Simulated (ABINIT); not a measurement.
# Excitons of GaN (P6_3mc): kernels and approximations

Aim: the absorption spectrum of GaN (P6_3mc) with electron-hole interaction, and what each part of the kernel does.

Main program and level: ABINIT 10.8.3; PBE and many-body steps on it, plane waves.

The database entry behind the starting cell has ideal inner coordinates that were not refined, so it need not match the best structure at ambient conditions.

## (1) Set-up

It takes space group P6_3mc (No. 186, hexagonal). The conventional cell has a = 3.190 Å, b = 3.190 Å, c = 5.189 Å, α = 90.00°, β = 90.00°, γ = 120.00°. Nearest to Ga lie 4 N at 1.95 Å. Nearest to N lie 4 Ga at 1.95 Å. Farther neighbours and most contacts between anions are not listed.

The cell and positions come from the Crystallography Open Database and are kept as given unless a step says otherwise.

## (2) Empty states on the mesh, 3×3×2 mesh, 73 bands

This step: ABINIT 10.8.3; DFT, PBE, plane waves, norm-conserving pseudopotentials.

The sums over transitions need many empty states on a uniform mesh; this step solves for them.

File run.abi:

```
acell 3*1.0 Angstrom
rprim 
  3.190000000016 -0.000000000004 0.000000000000
  -1.595000000005 2.762621038088 0.000000000000
  0.000000000000 0.000000000000 5.189000000000
ntypat 2
znucl 31 7
natom 4
typat 1 1 2 2
xred 
  0.666666666667 0.333333333333 0.000000000000
  0.333333333333 0.666666666667 0.500000000000
  0.666666666667 0.333333333333 0.375000000000
  0.333333333333 0.666666666667 0.875000000000
pp_dirpath "pseudos"
pseudos "Ga.upf, N.upf"
ecut 45
ngkpt 3 3 2
nshiftk 1
shiftk 0 0 0
kptopt 1
chksymbreak 0
iscf -2
irdden 1
istwfk *1
nband 73
nbdbuf 6
tolwfr 1e-09
nstep 60
prtvol 0
indata_prefix "in"
outdata_prefix "out"
tmpdata_prefix "tmp"
```

On the command line:

```sh
$ OMP_NUM_THREADS=1 mpirun -n 6 abinit run.abi > log
```

Numbers of over 12 decimals in the logs are rounded to 6 here.

Output:

```text
.Version 10.8.3 of ABINIT. v10.8.2 released Aug 2026.

 Symmetries : space group P6_3 m c (#186); Bravais hP (primitive hexag.)
[... echo of the input left out ...]
== DATASET  1 ==================================================================
-   mpi_nproc: 6, omp_nthreads: 1 (-1 if OMP is not activated)

--- !DatasetInfo
iteration_state: {dtset: 1, }
dimensions: {natom: 4, nkpt: 6, mband: 73, nsppol: 1, nspinor: 1, nspden: 1, mpw: 4506, }
cutoff_energies: {ecut:  45.0, pawecutdg:  -1.0, }
[...]
1.66326    1.66696    1.77222    1.78076    1.92296    1.98227    1.98227    2.02570
   2.08002    2.08266    2.08266    2.12921    2.12921    2.14362    2.25613    2.25620
   2.29022
 prteigrs : prtvol=0 or 1, do not print more k-points.

== END DATASET(S) ==============================================================
================================================================================

 -outvars: echo values of variables after computation  --------
            nband          73
             nkpt           6
          spgroup         186
 [... the other variables as echoed above ...]

 Calculation completed.
```

The job ended after 9.6 s (6 MPI ranks of Arm Neoverse V1, shared host; peak memory 0.44 GiB).

This step gave:

```yaml
gap: 1.919 eV
k_of_the_valence_top: 0, 0, 0
k_of_the_conduction_bottom: 0, 0, 0
least_direct_gap: 1.919 eV
k_points_computed: 6
lowest_point_of_the_top_converged_band_above_the_valence_top: 43.92 eV
```

On this mesh the gap is 1.919 eV.

The density comes from a self-consistent run that is not shown.

## (3) Screening, 3×3×2 mesh, 67 bands, screening to 119.7 eV

The RPA dielectric matrix is built and inverted for each q.

This step: RPA screening on PBE, plane waves, norm-conserving pseudopotentials.

Changes to run.abi since step 2:

```diff
@@ -22,10 +22,11 @@
 chksymbreak 0
-iscf -2
-irdden 1
 istwfk *1
-nband 73
-nbdbuf 6
-tolwfr 1e-09
-nstep 60
-prtvol 0
+occopt 1
+irdwfk 1
+optdriver 3
+nband 67
+ecuteps 4.4
+inclvkb 2
+awtr 1
+symchi 1
 indata_prefix "in"
```

On the command line:

```sh
$ OMP_NUM_THREADS=1 mpirun -n 8 abinit run.abi > log
```

Output:

```text
.Version 10.8.3 of ABINIT. v10.8.2 released Aug 2026.

 Symmetries : space group P6_3 m c (#186); Bravais hP (primitive hexag.)
[... echo of the input left out ...]
== DATASET  1 ==================================================================
-   mpi_nproc: 8, omp_nthreads: 1 (-1 if OMP is not activated)

--- !DatasetInfo
iteration_state: {dtset: 1, }
dimensions: {natom: 4, nkpt: 6, mband: 67, nsppol: 1, nspinor: 1, nspden: 1, mpw: 4506, }
cutoff_energies: {ecut:  45.0, pawecutdg:  -1.0, }
[...]
--------------------------------------------------------------------------------
[... chi0 elements left out ...]
 For q-point:  0.000010 0.000020 0.000030
  dielectric constant =   9.9000
  dielectric constant without local fields =  10.6003

  Average fulfillment of the sum rule on Im[epsilon] for q-point    1 :     25.74  [%]
[... wings left out ...]
  q-point number  2        q = ( 0.333333, 0.000000, 0.000000) [r.l.u.]
--------------------------------------------------------------------------------
[... chi0 elements left out ...]
  Average fulfillment of the sum rule on Im[epsilon] for q-point    2 :     29.57  [%]

 [... 4 further q-points ...]
```

Wall time 7.8 s (8 MPI ranks); peak memory 1.2 GiB; 62 s of CPU time.

This step gave:

* ε∞ with local fields, on this mesh, along the program's q direction: 9.9
* the same without local fields: 10.60
* plasma frequency: 39.60 eV
* plane waves in the screening matrix: 135

Local fields lower ε∞ by 7 %. On a Γ-centred mesh this coarse the value itself is usually too large, while a short band sum pulls it down.

## (4) Self-energy, 3×3×2 mesh, 67 bands, screening to 119.7 eV

The self-energy is evaluated for the states that the input lists, and the levels follow from it, in one-shot runs by the linearised quasiparticle equation.

This step: G0W0 on PBE, plane waves, norm-conserving pseudopotentials.

Changes to run.abi since step 3:

```diff
@@ -25,8 +25,15 @@
 irdwfk 1
-optdriver 3
+optdriver 4
 nband 67
+gwcalctyp 0
+ecutsigx 45
+symsigma 1
+nkptgw 1
+kptgw 
+  0.0000000000 0.0000000000 0.0000000000
+bdgw 
+  25 28
 ecuteps 4.4
-inclvkb 2
-awtr 1
-symchi 1
+irdscr 1
+ppmodel 1
 indata_prefix "in"
```

Output:

```text
.Version 10.8.3 of ABINIT. v10.8.2 released Aug 2026.

 Symmetries : space group P6_3 m c (#186); Bravais hP (primitive hexag.)
[... echo of the input left out ...]
== DATASET  1 ==================================================================
-   mpi_nproc: 8, omp_nthreads: 1 (-1 if OMP is not activated)

--- !DatasetInfo
iteration_state: {dtset: 1, }
dimensions: {natom: 4, nkpt: 6, mband: 67, nsppol: 1, nspinor: 1, nspden: 1, mpw: 4506, }
cutoff_energies: {ecut:  45.0, pawecutdg:  -1.0, }
[...]
26   6.903 -19.100 -22.606   3.810   0.795  -0.257 -18.858   0.242   7.144
       27   8.822 -14.182  -9.590  -3.445   0.821  -0.219 -13.241   0.941   9.762
       28  11.172 -13.937  -8.620  -3.965   0.829  -0.206 -12.816   1.122  12.294

== END DATASET(S) ==============================================================
================================================================================

 -outvars: echo values of variables after computation  --------
           etotal      0.0000000000E+00
            nband          67
             nkpt           6
          spgroup         186
 [... the other variables as echoed above ...]

 Calculation completed.
```

Run time: 3 s. Hardware: 8 MPI ranks; peak memory 0.49 GiB; 24 s of CPU time.

This step gave:

```
G0W0 gap on the points computed              : 2.618 eV
starting gap on the mesh                     : 1.919 eV
k of the valence top                         : 0, 0, 0
k of the conduction bottom                   : 0, 0, 0
least direct G0W0 gap on the computed points : 2.618 eV
```

The gap on the mesh goes from 1.92 eV to 2.62 eV, a correction of +0.70 eV.

The gap opens by 0.699 eV; the next steps shift the empty bands rigidly by 0.699 eV.

## (5) Excitons

Optical absorption needs the electron-hole interaction, solved here in a basis of vertical transitions on the mesh.

This step: Bethe-Salpeter equation on PBE with a scissors shift, plane waves, norm-conserving pseudopotentials.

Changes to run.abi since step 4:

```diff
@@ -25,15 +25,17 @@
 irdwfk 1
-optdriver 4
-nband 67
-gwcalctyp 0
-ecutsigx 45
-symsigma 1
-nkptgw 1
-kptgw 
-  0.0000000000 0.0000000000 0.0000000000
-bdgw 
-  25 28
-ecuteps 4.4
+optdriver 99
+bs_calctype 1
+mbpt_sciss 0.699 eV
+bs_loband 21
+nband 29
+bs_exchange_term 1
+bs_coulomb_term 11
+bs_coupling 0
+bs_algorithm 1
+bs_freq_mesh 0 9 0.05 eV
+zcut 0.15 eV
+ecuteps 4
+ecutwfn 22.5
+inclvkb 2
 irdscr 1
-ppmodel 1
 indata_prefix "in"
```

Output:

```text
.Version 10.8.3 of ABINIT. v10.8.2 released Aug 2026.

 Symmetries : space group P6_3 m c (#186); Bravais hP (primitive hexag.)
[... echo of the input left out ...]
== DATASET  1 ==================================================================
-   mpi_nproc: 8, omp_nthreads: 1 (-1 if OMP is not activated)

--- !DatasetInfo
iteration_state: {dtset: 1, }
dimensions: {natom: 4, nkpt: 6, mband: 29, nsppol: 1, nspinor: 1, nspden: 1, mpw: 1584, }
cutoff_energies: {ecut:  22.5, pawecutdg:  -1.0, }
electrons: {nelect:   5.20000000E+01, charge:   0.00000000E+00, occopt:   1.00000000E+00, tsmear:   1.00000000E-02, }

 Exciton: Calculation of dielectric properties by solving the Bethe-Salpeter equation
 in frequency domain and reciprocal space on a transitions basis set.
 Based on a program developed by L. Reining, V. Olevano, F. Sottile,
 S. Albrecht, and G. Onida. Incorporated in ABINIT by M. Giantomassi.

.Using double precision arithmetic ; gwpc =  8

[... cell and pseudopotentials left out ...]
--------------------------------------------------------------------------------

 ==== K-mesh for the wavefunctions ====
 Number of points in the irreducible wedge :     6
[... list of points left out ...]
 Together with 12 symmetry operations and time-reversal symmetry
 yields    18 points in the full Brillouin Zone.

 ==== Q-mesh for the screening function ====
 Number of points in the irreducible wedge :     6
[... list of points left out ...]
 Together with 12 symmetry operations and time-reversal symmetry
 yields    18 points in the full Brillouin Zone.

 vcoul_init : cutoff-mode = AUXILIARY_FUNCTION
 q-points for optical limit:   1
     1)      0.000010    0.000020    0.000030
 setmesh: FFT mesh size selected  =    15x   15x   30
          total number of points  =         6750

 ==== Fundamental parameters for the solution of the Bethe-Salpeter equation: ====
 Algorithm: Direct diagonalization.
 Dimension of the v, W matrices,  npweps  = 111
 Cutoff for the wavefunctions,    npwwfn  = 1557
 Number of k-points in the IBZ,   nkibz   = 6
 Highest empty band included,     nband   = 29
 === Spin UP ===
 Number of resonant transitions          324
 Lowest occupied state                   21
 Highest occupied state                  26
 Lowest unoccupied state                 27
 Highest unoccupied state                29
 Minimum frequency [eV]           Emin    =   0.00
 Maximum frequency [eV]           Emax    =   9.00
 Frequency step [eV]              dE      =   0.05
 Lorentzian broadening [eV]       eta     =   0.15
 RPA L0 with KS energies and KS wavefunctions
 Scissors operator energy [eV] =          0.70
 Local fields effects (v term) included
 Excitonic effects (W term) included
 Full W_GG' included
 W is read from an external SCR file
 Resonant-only calculation (Hermitian case)

 Calculating epsilon_Macro(q-->0,w), along the following directions:
 q = (  0.830884  0.000000  0.000000) [r.l.u.]
 q = (  0.000000  0.830884  0.000000) [r.l.u.]
 q = (  0.000000  0.000000  1.560640) [r.l.u.]
 q = (  0.959422 -0.479711  0.000000) [r.l.u.]
 q = ( -0.000000  0.830884  0.000000) [r.l.u.]
 q = (  0.000000  0.000000  1.560640) [r.l.u.]
 Number of electrons calculated from density =   51.3608; Expected =   52.0000
 average of density, n =  0.166433
 r_s =    1.1278
 omega_plasma =   39.3528 [eV]

. Writing resonant excitonic Hamiltonian on file out_BSR; file size=   0.00 [Gb].
 Direct diagonalization of the resonant excitonic Hamiltonian, Matrix size= 324
. Using LAPACK sequential version.
 Excitonic eigenvalues in eV up to n=   32
   2.25007   2.25011   2.31525   3.27943   3.27948   4.52215   4.52217   4.68549
   5.00786   5.00790   5.10608   5.10610   5.11848   5.11850   5.12340   5.12343
   5.65976   5.65976   5.86378   5.86501   5.89285   5.90367   5.90695   5.90800
   6.34687   6.44692   6.44832   6.50032   6.50116   6.55875   6.58434   6.58452

 First excitonic eigenvalue=    2.25 [eV]
 Last  excitonic eigenvalue=   16.70 [eV]

 GW  direct gap       2.62  0.00 [eV]
 EXC direct gap       2.25  0.00 [eV]
 EXC binding energy   0.37  0.00 [eV]

 Excitonic eigenvalues up to the GW energy gap [eV]
  1 (  2.25  0.00)
  2 (  2.25  0.00)
  3 (  2.32  0.00)

 Macroscopic dielectric function:
 omega [eV] <KS_RPA_nlf>  <GW_RPA_nlf>  <BSE>
   0.0000   9.2964   0.0000   7.7715   0.0000   9.1789   0.0000
   0.0500   9.2995   0.0188   7.7728   0.0080   9.1812   0.0141
   0.1000   9.3087   0.0378   7.7767   0.0160   9.1882   0.0283
   0.1500   9.3242   0.0570   7.7833   0.0240   9.1998   0.0426
   0.2000   9.3459   0.0767   7.7925   0.0322   9.2161   0.0572
   0.2500   9.3742   0.0969   7.8045   0.0404   9.2373   0.0721
   0.3000   9.4091   0.1179   7.8192   0.0489   9.2634   0.0873
   0.3500   9.4510   0.1398   7.8367   0.0575   9.2946   0.1031
   0.4000   9.5002   0.1629   7.8571   0.0663   9.3310   0.1194
   0.4500   9.5570   0.1873   7.8804   0.0755   9.3729   0.1364

 Writing KS-RPA macroscopic dielectric function without local fields to file: out_RPA_NLF_MDF
 Writing GW-RPA macroscopic dielectric function without local fields to file: out_GW_NLF_MDF
 Writing EXC Macroscopic dielectric function to file: out_EXC_MDF

== END DATASET(S) ==============================================================
================================================================================

 -outvars: echo values of variables after computation  --------
           etotal      0.0000000000E+00
            nband          29
             nkpt           6
          spgroup         186
 [... the other variables as echoed above ...]

 Calculation completed.
```

The job ended after 3.7 s (8 MPI ranks; peak memory 0.58 GiB).

This step gave:

```
direct gap of the transition levels                            : 2.618 eV
transitions in the window                                      : 324
first strong exciton (over a fiftieth of the strongest listed) : 2.250 eV
lowest state                                                   : 2.250 eV
binding of the lowest state below the direct gap               : 0.3679 eV
Coulomb term of one mesh cell                                  : 0.4408 eV
```

The binding is 0.83 times the screened Coulomb term of one mesh cell (0.44 eV), so it is not shown settled.

The lowest state lies at 2.250 eV, 0.368 eV under the direct gap.

Lines within 3 meV are set at the lowest of them, and the highest group, which the list may cut short, is left out. Exciton lines, with heights relative to the strongest:

| position (eV) | lines merged | oscillator strength, relative |
| --- | --- | --- |
| 2.250 | 2 | 100 |
| 2.315 | 1 | 49 |
| 3.279 | 2 | 0.0 |
| 4.522 | 2 | 0.0 |
| 4.686 | 1 | 0.0 |
| 5.008 | 2 | 64 |
| 5.106 | 2 | 0.0 |
| 5.119 | 2 | 0.5 |

The ε₂ has structure finer than the step of the table below, so its rows give means over 0.25 eV, whole bins alone (the curve runs from 0 to 9 eV). Peaks (eV: height): BSE 2.250: 31.6, 5.000: 15.2, 5.850: 11.1, 6.650: 19.5, 8.350: 11.8; no electron-hole interaction 2.650: 27.4, 5.500: 8.41, 6.300: 7.71, 7.200: 21.7, 7.700: 12.5, 8.750: 16.5; Kohn-Sham, no shift 1.950: 27.4, 4.800: 8.41, 5.600: 7.70, 6.500: 21.7, 7.000: 12.5, 8.050: 16.5.

Mean over the three Cartesian directions of q; broadening 0.15 eV; transition window only. Limits: finite bands, cutoff and mesh; no spin-orbit coupling; coarse k mesh; exciton not shown settled in the k mesh. Table of ε₂ by photon energy; means over each step:

| photon energy (eV) | BSE | no electron-hole interaction | Kohn-Sham, no shift |
| --- | --- | --- | --- |
| 0.25 | 0.0726 | 0.0406 | 0.0979 |
| 0.50 | 0.155 | 0.0854 | 0.216 |
| 0.75 | 0.263 | 0.140 | 0.386 |
| 1.00 | 0.423 | 0.212 | 0.680 |
| 1.25 | 0.695 | 0.317 | 1.32 |
| 1.50 | 1.25 | 0.490 | 3.23 |
| 1.75 | 2.73 | 0.817 | 12.5 |
| 2.00 | 9.08 | 1.58 | 21.7 |
| 2.25 | 26.6 | 4.12 | 6.35 |
| 2.50 | 11.8 | 16.4 | 2.12 |
| 2.75 | 3.33 | 18.7 | 1.08 |
| 3.00 | 1.54 | 4.86 | 0.704 |
| 3.25 | 0.961 | 1.82 | 0.550 |
| 3.50 | 0.737 | 0.990 | 0.500 |
| 3.75 | 0.676 | 0.676 | 0.528 |
| 4.00 | 0.737 | 0.546 | 0.657 |
| 4.25 | 0.976 | 0.512 | 1.03 |
| 4.50 | 1.69 | 0.555 | 2.47 |
| 4.75 | 4.75 | 0.713 | 6.95 |
| 5.00 | 12.6 | 1.18 | 4.52 |
| 5.25 | 6.05 | 3.20 | 5.64 |
| 5.50 | 4.89 | 7.13 | 6.75 |
| 5.75 | 9.11 | 4.19 | 5.24 |
| 6.00 | 7.76 | 6.07 | 4.26 |
| 6.25 | 7.49 | 6.90 | 8.63 |
| 6.50 | 13.2 | 4.55 | 18.2 |
| 6.75 | 14.1 | 4.77 | 10.2 |
| 7.00 | 8.55 | 10.6 | 11.3 |
| 7.25 | 8.05 | 17.5 | 7.94 |
| 7.50 | 4.51 | 9.88 | 5.03 |
| 7.75 | 3.45 | 10.9 | 8.56 |
| 8.00 | 5.04 | 7.23 | 15.8 |
| 8.25 | 10.9 | 5.02 | 9.86 |
| 8.50 | 8.20 | 10.4 | 3.16 |
| 8.75 | 2.68 | 15.9 | 2.10 |

## (6) Triplet (no exchange term)

Changes to run.abi since step 5:

```diff
@@ -28,5 +28,5 @@
 mbpt_sciss 0.699 eV
-bs_loband 21
-nband 29
-bs_exchange_term 1
+bs_loband 22
+nband 28
+bs_exchange_term 0
 bs_coulomb_term 11
@@ -34,3 +34,3 @@
 bs_algorithm 1
-bs_freq_mesh 0 9 0.05 eV
+bs_freq_mesh 0 7 0.05 eV
 zcut 0.15 eV
```

Output:

```text
.Version 10.8.3 of ABINIT. v10.8.2 released Aug 2026.

 Symmetries : space group P6_3 m c (#186); Bravais hP (primitive hexag.)
[... echo of the input left out ...]
== DATASET  1 ==================================================================
-   mpi_nproc: 8, omp_nthreads: 1 (-1 if OMP is not activated)

--- !DatasetInfo
iteration_state: {dtset: 1, }
dimensions: {natom: 4, nkpt: 6, mband: 28, nsppol: 1, nspinor: 1, nspden: 1, mpw: 1584, }
cutoff_energies: {ecut:  22.5, pawecutdg:  -1.0, }
electrons: {nelect:   5.20000000E+01, charge:   0.00000000E+00, occopt:   1.00000000E+00, tsmear:   1.00000000E-02, }

 Exciton: Calculation of dielectric properties by solving the Bethe-Salpeter equation
 in frequency domain and reciprocal space on a transitions basis set.
 Based on a program developed by L. Reining, V. Olevano, F. Sottile,
 S. Albrecht, and G. Onida. Incorporated in ABINIT by M. Giantomassi.

.Using double precision arithmetic ; gwpc =  8

[... cell and pseudopotentials left out ...]
--------------------------------------------------------------------------------

 ==== K-mesh for the wavefunctions ====
 Number of points in the irreducible wedge :     6
[... list of points left out ...]
 Together with 12 symmetry operations and time-reversal symmetry
 yields    18 points in the full Brillouin Zone.

 ==== Q-mesh for the screening function ====
 Number of points in the irreducible wedge :     6
[... list of points left out ...]
 Together with 12 symmetry operations and time-reversal symmetry
 yields    18 points in the full Brillouin Zone.

 vcoul_init : cutoff-mode = AUXILIARY_FUNCTION
 q-points for optical limit:   1
     1)      0.000010    0.000020    0.000030
 setmesh: FFT mesh size selected  =    15x   15x   30
[...]
q = (  0.000000  0.000000  1.560640) [r.l.u.]
 Number of electrons calculated from density =   51.3608; Expected =   52.0000
 average of density, n =  0.166433
 r_s =    1.1278
 omega_plasma =   39.3528 [eV]

. Writing resonant excitonic Hamiltonian on file out_BSR; file size=   0.00 [Gb].
 Direct diagonalization of the resonant excitonic Hamiltonian, Matrix size= 180
. Using LAPACK sequential version.
 Excitonic eigenvalues in eV up to n=   32
   2.17068   2.17086   2.24584   3.19891   3.19926   4.47690   4.47697   4.61033
   4.91553   4.91582   5.07196   5.07213   5.11008   5.11043   5.11578   5.11620
   5.64846   5.64850   5.80199   5.80321   5.87496   5.87607   5.88731   5.90206
   6.18019   6.43677   6.43759   6.48441   6.48522   6.52364   6.52484   6.53528

 First excitonic eigenvalue=    2.17 [eV]
 Last  excitonic eigenvalue=   13.42 [eV]

 GW  direct gap       2.62  0.00 [eV]
 EXC direct gap       2.17  0.00 [eV]
 EXC binding energy   0.45  0.00 [eV]

 Excitonic eigenvalues up to the GW energy gap [eV]
  1 (  2.17  0.00)
  2 (  2.17  0.00)
  3 (  2.25  0.00)

 Macroscopic dielectric function:
 omega [eV] <KS_RPA_nlf>  <GW_RPA_nlf>  <BSE>
   0.0000   8.8694   0.0000   7.3734   0.0000   9.0983   0.0000
   0.0500   8.8724   0.0187   7.3747   0.0079   9.1010   0.0163
   0.1000   8.8816   0.0376   7.3786   0.0158   9.1090   0.0326
[...]
0.4000   9.0723   0.1623   7.4584   0.0659   9.2737   0.1382
   0.4500   9.1290   0.1867   7.4816   0.0750   9.3222   0.1582

 Writing KS-RPA macroscopic dielectric function without local fields to file: out_RPA_NLF_MDF
 Writing GW-RPA macroscopic dielectric function without local fields to file: out_GW_NLF_MDF
 Writing EXC Macroscopic dielectric function to file: out_EXC_MDF

== END DATASET(S) ==============================================================
================================================================================

 -outvars: echo values of variables after computation  --------
           etotal      0.0000000000E+00
            nband          28
             nkpt           6
          spgroup         186
 [... the other variables as echoed above ...]

 Calculation completed.
```

Run time: 3.1 s. Hardware: 8 MPI ranks; peak memory 0.48 GiB; 24 s of CPU time.

The lowest triplet lies at 2.171 eV; without spin-orbit coupling triplets are dark, so no spectrum is read.

[end of part 1 of 3]

[Paths, hosts, dates, memory and timing lines, banners, echoed tables and standing remarks are left out of the program output.]

[Logs are printed without paths, hosts, clocks, repeated set-up lines and the standing remarks that a program may print on its own settings, such as how far it seeks lower states.]

[Runs of the session that timed out or met a known fault of the program may be left out.]

[Hosts, paths, dates, database ids (printed as entryN), source tags and the programs' standing remarks are cut or masked in the printed files.]

[G0W0 gaps are taken among the corrected bands and points alone; a level outside them can change the order at an edge.]

[Where the unnamed code stands beside ABINIT at settings called matched, ABINIT's density can come from a denser mesh and the files from another edition; pairs whose starting gaps differed by over 0.03 eV were left out, so agreement reads better than it is.]
